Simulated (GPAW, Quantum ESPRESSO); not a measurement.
**O K ELNES/XANES of MnH2O2 (Pyrochroite, P-3m1) from DFT**

What does one-electron theory with a core hole give for the O K edge of MnH2O2 (Pyrochroite, P-3m1)?

Main program and level: GPAW 26.7.0; X-ray absorption from dipole matrix elements to empty bands, plane-wave PAW LDA.

Report form: the programs' logs are mostly left out.

### 1. Starting point

It takes space group P-3m1 (No. 164, trigonal). The conventional cell has a = 3.250 Å, b = 3.250 Å, c = 4.480 Å, α = 90.00°, β = 90.00°, γ = 120.00°. Nearest to Mn lie 6 O at 2.13 Å. O has 1 H at 0.99 Å and 3 Mn at 2.13 Å nearest. H has 1 O at 0.99 Å nearest. Farther neighbours and most contacts between anions are not listed.

### 2. Ground state of the crystal

The ground state comes first: it tells whether the system has a gap, which decides how the excited electron is treated.

Input file scf.py:

```python
import numpy as np
from ase import Atoms
from ase.parallel import parprint, paropen
from gpaw import GPAW, PW, FermiDirac, Mixer, MixerDif, setup_paths
from gpaw.test import gen
setup_paths.insert(0, '.')
gen('O', name='nch1s', xcname='LDA', corehole=(1, 0, 0), write_xml=True)
from gpaw.mpi import world
world.barrier()

atoms = Atoms('MnO2H2',
    cell=[[3.25, 0, 0],
     [-1.625, 2.81458256, 0],
     [0, 0, 4.48]],
    scaled_positions=[[0, 0, 0],
     [0.66666667, 0.33333333, 0.774],
     [0.33333333, 0.66666667, 0.226],
     [0.66666667, 0.33333333, 0.554],
     [0.33333333, 0.66666667, 0.446]],
    magmoms=[4.0, 0.0, 0.0, 0.0, 0.0],
    pbc=True)
atoms.calc = calc = GPAW(legacy_gpaw=True, mode=PW(500, force_complex_dtype=True), xc='LDA', setups={1: 'nch1s'},
    kpts={'size': (9, 9, 6), 'gamma': True}, occupations=FermiDirac(0.05),
    charge=0, mixer=MixerDif(0.05, 8, 50), maxiter=150,
    convergence={'density': 0.0001, 'eigenstates': 1e-6}, txt='scf.txt')
energy = atoms.get_potential_energy() + calc.get_reference_energy()
ef = calc.get_fermi_level()
out = dict(energy=energy, fermi=ef, forces=atoms.get_forces().tolist(), magmoms=atoms.get_magnetic_moments().tolist())
parprint(f'all-electron energy {energy:.4f} eV, Fermi level {ef:.4f} eV')
ev = np.array([[calc.get_eigenvalues(k, s) for k in range(len(calc.get_ibz_k_points()))] for s in range(calc.get_number_of_spins())])
out['homo'], out['lumo'], out['counts'] = ev[ev < ef].max(), ev[ev > ef].min(), sorted(set((ev < ef).sum((0, 2)).tolist()))
out['filled'] = (ev[:, 0] < ef).sum(1).tolist()
import json
with paropen('out.json', 'w') as f:
    json.dump(out, f)
```

Started as:

```bash
$ OMP_NUM_THREADS=1 mpirun -n 4 gpaw python scf.py
```

The mesh shows no gap, so the system is treated as a metal and the core electron is put at the Fermi level (neutral cell).

Site moments (μB): 4.34, 0.09, 0.09, 0.01, 0.01.

### 3. Spectrum without a core hole, O atom 2

This cheap baseline ignores the attraction of the hole: it shows the absorber's empty states as they are in the ground state. The data set with a hole of occupation 0 only carries the core orbital.

The absorber has 1 H at 0.99 Å and 3 Mn at 2.13 Å (distorted tetrahedral, site symmetry 3m).

Input file xas.py:

```python
import numpy as np
from ase import Atoms
from ase.parallel import parprint, paropen
from gpaw import GPAW, PW, FermiDirac, Mixer, MixerDif, setup_paths
from gpaw.test import gen
setup_paths.insert(0, '.')
gen('O', name='nch1s', xcname='LDA', corehole=(1, 0, 0), write_xml=True)
from gpaw.mpi import world
world.barrier()

atoms = Atoms('MnO2H2',
    cell=[[3.25, 0, 0],
     [-1.625, 2.81458256, 0],
     [0, 0, 4.48]],
    scaled_positions=[[0, 0, 0],
     [0.66666667, 0.33333333, 0.774],
     [0.33333333, 0.66666667, 0.226],
     [0.66666667, 0.33333333, 0.554],
     [0.33333333, 0.66666667, 0.446]],
    magmoms=[4.0, 0.0, 0.0, 0.0, 0.0],
    pbc=True)
atoms.calc = calc = GPAW(legacy_gpaw=True, mode=PW(500, force_complex_dtype=True), xc='LDA', setups={1: 'nch1s'},
    kpts={'size': (12, 12, 8), 'gamma': True}, occupations=FermiDirac(0.1),
    charge=0, mixer=MixerDif(0.05, 8, 50), maxiter=150,
    convergence={'density': 0.0001, 'eigenstates': 1e-6}, txt='scf.txt')
energy = atoms.get_potential_energy() + calc.get_reference_energy()
ef = calc.get_fermi_level()
out = dict(energy=energy, fermi=ef, forces=atoms.get_forces().tolist(), magmoms=atoms.get_magnetic_moments().tolist())
parprint(f'all-electron energy {energy:.4f} eV, Fermi level {ef:.4f} eV')
ev = np.array([[calc.get_eigenvalues(k, s) for k in range(len(calc.get_ibz_k_points()))] for s in range(calc.get_number_of_spins())])
out['homo'], out['lumo'], out['counts'] = ev[ev < ef].max(), ev[ev > ef].min(), sorted(set((ev < ef).sum((0, 2)).tolist()))
out['filled'] = (ev[:, 0] < ef).sum(1).tolist()

from ase.units import Ha
from gpaw.xas import dipole_matrix_elements
nb = int(calc.get_number_of_electrons() / 2) + 33
top = nb
nscf = calc.fixed_density(kpts={'size': (7, 7, 5), 'gamma': True},
    convergence={'eigenstates': 1.0}, txt='nscf.txt')
nscf.diagonalize_full_hamiltonian(nbands=nb)
cell = atoms.cell.array
ops = [cell.T @ U.T @ np.linalg.inv(cell.T) for U in nscf.wfs.kd.symmetry.op_scc]
E = np.arange(-25, 34, 0.1)
fwhm = np.interp(E, [4, 25], [0.9, 3.5])
Y, X, zero, highest = 0, 0, 1e9, 1e9
for spin in range(nscf.get_number_of_spins()):
    wfs = nscf.wfs
    A = dipole_matrix_elements(wfs.setups[1])
    eps = np.zeros((wfs.kd.nibzkpts, nb))
    d = np.zeros((3, A.shape[1], wfs.kd.nibzkpts, nb), complex)
    for kpt in wfs.kpt_u:
        if kpt.s == spin and 1 in kpt.P_ani:
            eps[kpt.k] = kpt.eps_n * Ha
            d[:, :, kpt.k] = (kpt.weight * wfs.nspins / 2) ** 0.5 * np.inner(A, kpt.P_ani[1])
    world.sum(eps)
    world.sum(d)
    T = np.einsum('amkn,bmkn->abkn', d, d.conj()).real
    T = sum(np.einsum('ai,ijkn,bj->abkn', R, T, R) for R in ops) / len(ops)
    empty = eps > ef
    zero, highest = min(zero, eps[empty].min()), min(highest, eps[:, top - 1].min())
    lines = [(eps, T, empty)] if spin == 0 else lines + [(eps, T, empty)]
for eps, T, empty in lines:
    f = np.einsum('aakn->akn', T).reshape(3, -1)
    x = eps.ravel() - zero
    w = np.interp(x, E, fwhm) / 2.35482
    g = np.exp(-0.5 * ((E[:, None] - x) / w) ** 2) / (w * (2 * np.pi) ** 0.5)
    Y = Y + (f * empty.ravel()) @ g.T
    X = X + (f * ~empty.ravel()) @ g.T
out.update(E=E.round(2).tolist(), xas=Y.tolist(), xes=X.tolist(), zero=zero, valid=highest - zero, nk=len(eps), nb=nb)
for i in range(0, len(E), 10):
    parprint(f'{E[i]:7.2f}', *(f'{v:10.3e}' for v in Y[:, i]))
import json
with paropen('out.json', 'w') as f:
    json.dump(out, f)
```

Started as:

```bash
$ OMP_NUM_THREADS=1 mpirun -n 4 gpaw python xas.py
```

The O K spectrum, O atom 2, no core hole (energy from the lowest empty level; intensity scaled to a mean of 1 over the first 20 eV; polarised curves are means over the symmetry-equivalent atoms):

```tsv
E (eV)	isotropic	ε ⊥ c	ε ∥ c
-2.0	0.00	0.00	0.00
-1.4	0.00	0.00	0.00
-0.8	0.00	0.00	0.00
-0.2	0.03	0.03	0.04
0.4	0.23	0.23	0.22
1.0	0.57	0.67	0.37
1.6	0.62	0.66	0.53
2.2	0.72	0.76	0.66
2.8	1.25	1.43	0.88
3.4	1.20	1.21	1.17
4.0	1.28	1.09	1.66
4.6	1.36	1.14	1.80
5.2	1.52	1.35	1.87
5.8	1.80	1.65	2.12
6.4	1.78	1.57	2.20
7.0	1.56	1.33	2.03
7.6	1.58	1.34	2.06
8.2	1.54	1.27	2.08
8.8	1.44	1.18	1.95
9.4	1.34	1.11	1.80
10.0	1.32	1.01	1.92
10.6	1.30	0.94	2.03
11.2	1.18	0.88	1.80
11.8	1.00	0.85	1.30
12.4	0.87	0.90	0.82
13.0	0.81	0.97	0.50
13.6	0.79	1.01	0.34
14.2	0.74	0.97	0.28
14.8	0.65	0.83	0.29
15.4	0.54	0.65	0.34
16.0	0.48	0.50	0.43
16.6	0.47	0.44	0.54
17.2	0.51	0.44	0.65
17.8	0.56	0.45	0.79
18.4	0.62	0.45	0.95
19.0	0.69	0.46	1.15
19.6	0.76	0.48	1.34
20.2	0.84	0.52	1.49
20.8	0.92	0.59	1.58
21.4	0.97	0.66	1.59
22.0	1.00	0.74	1.52
22.6	0.99	0.80	1.35
23.2	0.95	0.86	1.13
23.8	0.90	0.90	0.89
24.4	0.85	0.94	0.67
25.0	0.81	0.95	0.51
25.6	0.78	0.96	0.41
26.2	0.77	0.96	0.38
26.8	0.77	0.96	0.39
27.4	0.78	0.96	0.43
28.0	0.79	0.94	0.49
28.6	0.77	0.89	0.53
29.2	0.74	0.83	0.55
29.8	0.68	0.75	0.55
30.4	0.63	0.68	0.53
31.0	0.60	0.63	0.52
31.6	0.58	0.61	0.52
```

Main maxima below 24 eV (height): 1.3 eV (0.65), 3.0 eV (1.29), 6.1 eV (1.85), 7.7 eV (1.58) and 22.1 eV (1.00). A K edge sees empty p states; the first features are O p mixed into the empty d states of the Mn neighbours, and the broad ones above probably into the cations' higher empty bands.

The same matrix elements for filled bands give the O K emission of O atom 2 (ground-state approximation; energy from the lowest empty level, largest value 1):

```tsv
E (eV)	emission
-24.00	0.00
-23.25	0.00
-22.50	0.00
-21.75	0.01
-21.00	0.02
-20.25	0.00
-19.50	0.00
-18.75	0.00
-18.00	0.00
-17.25	0.00
-16.50	0.00
-15.75	0.00
-15.00	0.00
-14.25	0.00
-13.50	0.00
-12.75	0.00
-12.00	0.00
-11.25	0.02
-10.50	0.15
-9.75	0.39
-9.00	0.31
-8.25	0.16
-7.50	0.18
-6.75	0.58
-6.00	0.97
-5.25	0.71
-4.50	0.23
-3.75	0.02
-3.00	0.03
-2.25	0.05
-1.50	0.05
-0.75	0.13
0.00	0.03
0.75	0.00
1.50	0.00
2.25	0.00
3.00	0.00
```

Emission maxima: -9.6 eV (0.41), -5.8 eV (1.00) and -0.8 eV (0.14).

### 4. Supercell without a hole, the energy reference

The photon energy needs a difference of total energies, so the cell and mesh of the coming hole run are first run without a hole.

Changes to scf.py since step 2:

```diff
@@ -10,15 +10,25 @@
 
-atoms = Atoms('MnO2H2',
-    cell=[[3.25, 0, 0],
-     [-1.625, 2.81458256, 0],
-     [0, 0, 4.48]],
+atoms = Atoms('Mn3O6H6',
+    cell=[[3.25, 0, 4.48],
+     [-1.625, 2.81458256, 4.48],
+     [-1.625, -2.81458256, 4.48]],
     scaled_positions=[[0, 0, 0],
-     [0.66666667, 0.33333333, 0.774],
-     [0.33333333, 0.66666667, 0.226],
-     [0.66666667, 0.33333333, 0.554],
-     [0.33333333, 0.66666667, 0.446]],
-    magmoms=[4.0, 0.0, 0.0, 0.0, 0.0],
+     [0.33333333, 0.33333333, 0.33333333],
+     [0.66666667, 0.66666667, 0.66666667],
+     [0.59133333, 0.258, 0.92466667],
+     [0.92466667, 0.59133333, 0.258],
+     [0.258, 0.92466667, 0.59133333],
+     [0.07533333, 0.40866667, 0.742],
+     [0.40866667, 0.742, 0.07533333],
+     [0.742, 0.07533333, 0.40866667],
+     [0.518, 0.18466667, 0.85133333],
+     [0.85133333, 0.518, 0.18466667],
+     [0.18466667, 0.85133333, 0.518],
+     [0.14866667, 0.482, 0.81533333],
+     [0.482, 0.81533333, 0.14866667],
+     [0.81533333, 0.14866667, 0.482]],
+    magmoms=[4.0, 4.0, 4.0, 0.0, 0.0, 0.0, 0.0, 0.0, 0.0, 0.0, 0.0, 0.0, 0.0, 0.0, 0.0],
     pbc=True)
-atoms.calc = calc = GPAW(legacy_gpaw=True, mode=PW(500, force_complex_dtype=True), xc='LDA', setups={1: 'nch1s'},
-    kpts={'size': (9, 9, 6), 'gamma': True}, occupations=FermiDirac(0.05),
+atoms.calc = calc = GPAW(legacy_gpaw=True, mode=PW(500, force_complex_dtype=True), xc='LDA', setups={3: 'nch1s'},
+    kpts={'size': (4, 4, 4), 'gamma': True}, occupations=FermiDirac(0.1),
     charge=0, mixer=MixerDif(0.05, 8, 50), maxiter=150,
```

Started as:

```bash
$ OMP_NUM_THREADS=1 mpirun -n 4 gpaw python scf.py
```

Reference energy: -106707.633 eV with the cores included.

### 5. Spectrum with XCH, O atom 2

The holes are 5.5 Å apart. In GPAW the data set carries the hole's charge, so charge=0 means a charged cell and charge=-1 a neutral one. The excited electron is kept in the cell, where it fills the lowest empty states and screens the hole. After the field has converged, empty bands are computed with the density fixed and the dipole matrix elements are summed.

Input file xas.py:

```python
import numpy as np
from ase import Atoms
from ase.parallel import parprint, paropen
from gpaw import GPAW, PW, FermiDirac, Mixer, MixerDif, setup_paths
from gpaw.test import gen
setup_paths.insert(0, '.')
gen('O', name='fch1s', xcname='LDA', corehole=(1, 0, 1), write_xml=True)
from gpaw.mpi import world
world.barrier()

atoms = Atoms('Mn3O6H6',
    cell=[[3.25, 0, 4.48],
     [-1.625, 2.81458256, 4.48],
     [-1.625, -2.81458256, 4.48]],
    scaled_positions=[[0, 0, 0],
     [0.33333333, 0.33333333, 0.33333333],
     [0.66666667, 0.66666667, 0.66666667],
     [0.59133333, 0.258, 0.92466667],
     [0.92466667, 0.59133333, 0.258],
     [0.258, 0.92466667, 0.59133333],
     [0.07533333, 0.40866667, 0.742],
     [0.40866667, 0.742, 0.07533333],
     [0.742, 0.07533333, 0.40866667],
     [0.518, 0.18466667, 0.85133333],
     [0.85133333, 0.518, 0.18466667],
     [0.18466667, 0.85133333, 0.518],
     [0.14866667, 0.482, 0.81533333],
     [0.482, 0.81533333, 0.14866667],
     [0.81533333, 0.14866667, 0.482]],
    magmoms=[4.0, 4.0, 4.0, 0.0, 0.0, 0.0, 0.0, 0.0, 0.0, 0.0, 0.0, 0.0, 0.0, 0.0, 0.0],
    pbc=True)
atoms.calc = calc = GPAW(legacy_gpaw=True, mode=PW(500, force_complex_dtype=True), xc='LDA', setups={3: 'fch1s'},
    kpts={'size': (4, 4, 4), 'gamma': True}, occupations=FermiDirac(0.1),
    charge=-1, mixer=MixerDif(0.05, 8, 50), maxiter=150,
    convergence={'density': 0.0001, 'eigenstates': 1e-6}, txt='scf.txt')
energy = atoms.get_potential_energy() + calc.get_reference_energy()
ef = calc.get_fermi_level()
out = dict(energy=energy, fermi=ef, forces=atoms.get_forces().tolist(), magmoms=atoms.get_magnetic_moments().tolist())
parprint(f'all-electron energy {energy:.4f} eV, Fermi level {ef:.4f} eV')
ev = np.array([[calc.get_eigenvalues(k, s) for k in range(len(calc.get_ibz_k_points()))] for s in range(calc.get_number_of_spins())])
out['homo'], out['lumo'], out['counts'] = ev[ev < ef].max(), ev[ev > ef].min(), sorted(set((ev < ef).sum((0, 2)).tolist()))
out['filled'] = (ev[:, 0] < ef).sum(1).tolist()

from ase.units import Ha
from gpaw.xas import dipole_matrix_elements
nb = int(calc.get_number_of_electrons() / 2) + 91
top, nb = nb, nb + 8 + nb // 12
nscf = calc.fixed_density(kpts={'size': (5, 5, 5), 'gamma': True}, nbands=nb,
    convergence={'bands': top, 'eigenstates': 1e-5}, maxiter=60, txt='nscf.txt')
cell = atoms.cell.array
ops = [cell.T @ U.T @ np.linalg.inv(cell.T) for U in nscf.wfs.kd.symmetry.op_scc]
E = np.arange(-6, 34, 0.1)
fwhm = np.interp(E, [4, 25], [0.9, 3.5])
Y, X, zero, highest = 0, 0, 1e9, 1e9
for spin in range(nscf.get_number_of_spins()):
    wfs = nscf.wfs
    A = dipole_matrix_elements(wfs.setups[3])
    eps = np.zeros((wfs.kd.nibzkpts, nb))
    d = np.zeros((3, A.shape[1], wfs.kd.nibzkpts, nb), complex)
    for kpt in wfs.kpt_u:
        if kpt.s == spin and 3 in kpt.P_ani:
            eps[kpt.k] = kpt.eps_n * Ha
            d[:, :, kpt.k] = (kpt.weight * wfs.nspins / 2) ** 0.5 * np.inner(A, kpt.P_ani[3])
    world.sum(eps)
    world.sum(d)
    T = np.einsum('amkn,bmkn->abkn', d, d.conj()).real
    T = sum(np.einsum('ai,ijkn,bj->abkn', R, T, R) for R in ops) / len(ops)
    empty = eps > ef
    zero, highest = min(zero, eps[empty].min()), min(highest, eps[:, top - 1].min())
    lines = [(eps, T, empty)] if spin == 0 else lines + [(eps, T, empty)]
for eps, T, empty in lines:
    f = np.einsum('aakn->akn', T).reshape(3, -1)
    x = eps.ravel() - zero
    w = np.interp(x, E, fwhm) / 2.35482
    g = np.exp(-0.5 * ((E[:, None] - x) / w) ** 2) / (w * (2 * np.pi) ** 0.5)
    Y = Y + (f * empty.ravel()) @ g.T
    X = X + (f * ~empty.ravel()) @ g.T
out.update(E=E.round(2).tolist(), xas=Y.tolist(), xes=X.tolist(), zero=zero, valid=highest - zero, nk=len(eps), nb=nb)
for i in range(0, len(E), 10):
    parprint(f'{E[i]:7.2f}', *(f'{v:10.3e}' for v in Y[:, i]))
import json
with paropen('out.json', 'w') as f:
    json.dump(out, f)
```

Started as:

```bash
$ OMP_NUM_THREADS=1 mpirun -n 4 gpaw python xas.py
```

The O K spectrum, O atom 2, excited-electron core hole (neutral cell) (energy from the lowest empty level; intensity scaled to a mean of 1 over the first 20 eV; polarised curves are means over the symmetry-equivalent atoms):

```tsv
E (eV)	isotropic	ε ⊥ c	ε ∥ c
-2.0	0.00	0.00	0.00
-1.4	0.00	0.00	0.00
-0.8	0.02	0.01	0.03
-0.2	0.30	0.16	0.59
0.4	1.07	0.69	1.82
1.0	1.14	0.69	2.02
1.6	1.15	0.69	2.06
2.2	2.09	1.66	2.94
2.8	2.12	1.33	3.70
3.4	1.49	0.89	2.67
4.0	1.47	1.11	2.18
4.6	1.91	1.56	2.61
5.2	1.67	1.51	2.00
5.8	1.19	1.15	1.26
6.4	1.09	1.03	1.20
7.0	1.23	1.09	1.51
7.6	1.19	1.03	1.51
8.2	0.99	0.87	1.23
8.8	0.88	0.73	1.18
9.4	0.89	0.69	1.31
10.0	0.86	0.69	1.21
10.6	0.77	0.71	0.89
11.2	0.71	0.78	0.58
11.8	0.70	0.86	0.38
12.4	0.68	0.87	0.28
13.0	0.64	0.83	0.25
13.6	0.58	0.73	0.27
14.2	0.50	0.59	0.34
14.8	0.46	0.45	0.47
15.4	0.47	0.39	0.62
16.0	0.53	0.40	0.78
16.6	0.60	0.44	0.94
17.2	0.68	0.47	1.10
17.8	0.75	0.49	1.27
18.4	0.81	0.51	1.42
19.0	0.87	0.55	1.50
19.6	0.92	0.63	1.49
20.2	0.95	0.73	1.40
20.8	0.97	0.83	1.23
21.4	0.96	0.92	1.03
22.0	0.93	0.98	0.82
22.6	0.89	1.02	0.63
23.2	0.84	1.02	0.47
23.8	0.80	1.01	0.37
24.4	0.76	0.99	0.31
25.0	0.74	0.96	0.30
25.6	0.73	0.93	0.33
26.2	0.73	0.91	0.38
26.8	0.73	0.87	0.44
27.4	0.72	0.83	0.51
28.0	0.70	0.77	0.55
28.6	0.66	0.71	0.58
29.2	0.63	0.65	0.58
29.8	0.60	0.61	0.57
30.4	0.59	0.59	0.58
31.0	0.60	0.60	0.61
31.6	0.63	0.62	0.67
```

Main maxima below 24 eV (height): 0.7 eV (1.21), 2.5 eV (2.29), 4.7 eV (1.92), 7.2 eV (1.25) and 20.8 eV (0.97). 

The total-energy difference is 527.66 eV.

### 6. With and without the hole

Both curves are counted from their own zero, so only the shift of weight within the empty states shows.

```tsv
E (eV)	no hole	XCH
-2.0	0.00	0.00
-1.0	0.00	0.00
0.0	0.07	0.55
1.0	0.57	1.14
2.0	0.63	1.74
3.0	1.29	1.93
4.0	1.28	1.47
5.0	1.43	1.83
6.0	1.85	1.10
7.0	1.56	1.23
8.0	1.57	1.05
9.0	1.40	0.88
10.0	1.32	0.86
11.0	1.24	0.72
12.0	0.95	0.69
13.0	0.81	0.64
14.0	0.76	0.53
15.0	0.61	0.45
16.0	0.48	0.53
17.0	0.49	0.66
18.0	0.58	0.77
19.0	0.69	0.87
20.0	0.82	0.94
21.0	0.94	0.96
22.0	1.00	0.93
23.0	0.96	0.86
24.0	0.88	0.79
25.0	0.81	0.74
26.0	0.77	0.73
27.0	0.78	0.73
28.0	0.79	0.70
29.0	0.75	0.64
30.0	0.67	0.59
31.0	0.60	0.60
32.0	0.59	0.66
```

With each curve scaled to its own mean, the area from −2 to 6 eV with the hole is 9.2 against 6.2, and the centre of weight from −1 to 20 eV moves by -0.9 eV: the hole pulls the absorber's empty states down.

### 7. Runs not followed above

These runs aren't followed: redraws of a spectrum that repeat one shown, runs with a planted fault or a state judged unsound, or a program's part that gave no sound spectrum.

| program | step | status | elapsed |
| --- | --- | --- | --- |
| Quantum ESPRESSO | ground state | converged | 78 s |
| Quantum ESPRESSO | no core hole | converged | 5.3 min |
| Quantum ESPRESSO | no core hole, redrawn | converged | 30 s |
| Quantum ESPRESSO | supercell ground state | converged | 5.9 min |
| Quantum ESPRESSO | core-hole potential | converged | 0.66 s |
| Quantum ESPRESSO | supercell with XCH | converged | 5.4 min |
| Quantum ESPRESSO | spectrum with XCH | timeout | 13 min |
| Quantum ESPRESSO | supercell with XCH | converged | 5.5 min |
| Quantum ESPRESSO | edge energy | converged | 0 s |

### 8. What came out

```yaml
absorber_and_edge: O K, atom 2 of the ground-state input (counted from 1)
surroundings: 1 H at 0.99 Å and 3 Mn at 2.13 Å (distorted tetrahedral, site symmetry 3m)
highest_intensity_below_16_ev: 2.5 eV above the zero, height 2.29
photon_energy_of_the_zero_spin_polarised_hole_raw: 527.7 eV (LDA puts this hole about 4 eV below PBE, itself good to a few eV)
```

What this shows: The O K edge of atom 2, with 1 H at 0.99 Å and 3 Mn at 2.13 Å (distorted tetrahedral, site symmetry 3m), has its highest intensity of the first 16 eV at 2.5 eV above the zero, near 530 eV in photon energy (LDA puts this hole about 4 eV below PBE, itself good to a few eV), 2.3 times the mean level of the first 20 eV (Gaussian full width 0.9 eV up to 4 eV, rising linearly to 3.5 eV at 25 eV). With each curve scaled to its own mean, the area from −2 to 6 eV with the hole is 9.2 against 6.2, and the centre of weight from −1 to 20 eV moves by -0.9 eV: the hole pulls the absorber's empty states down. At the O K edge of atom 2 polarisation matters most near 2.9 eV, where the curves differ by 2.4 on this scale. The same cell was also set up in Quantum ESPRESSO; that part failed, was judged unsound or used a data set known to give false states; its runs are listed without their results. 1 further run of this session is left out of this account as redundant. The hole lies in one spin channel, while the script sums the empty states of both and takes the lower zero; where the two channels are split, this blurs and shifts the curve. The unit cell's mesh shows no gap over 0.35 eV. That is right for a metallic compound; for a small-gap or correlated insulator it would be the fault of the functional or of the assumed magnetic order, and the hole would be screened too well. The spins start ferromagnetically in a simple order, which needn't be the measured one; gap and edge can depend on it. The holes are only 5.5 Å apart, so the shape is probably not converged with cell size; no larger cell was run here. The mesh is coarse (0.27 Å⁻¹ between points), so small maxima may be mesh ripples. Lifetime broadening is put in by hand, and intensities beyond about 20 eV depend on it and on the partial waves. The structure is a published determination, not relaxed.

[Logs are printed without paths, hosts, clocks, repeated set-up lines and the standing remarks that a program may print on its own settings, such as how far it seeks lower states.]

[Hosts, paths, dates, database ids (printed as entryN), source tags and the programs' standing remarks are cut or masked in the printed files.]

[Lists of maxima count a maximum above −3 eV only where it reaches 4 % of the highest in the window and stands out from its surroundings by 2 % of it (1.5 % where it reaches 55 %); shoulders and weaker maxima are passed over, and of the rest the first, up to two pre-edge ones and the few strongest are named.]

[This study's Quantum ESPRESSO runs used version 7.5.]
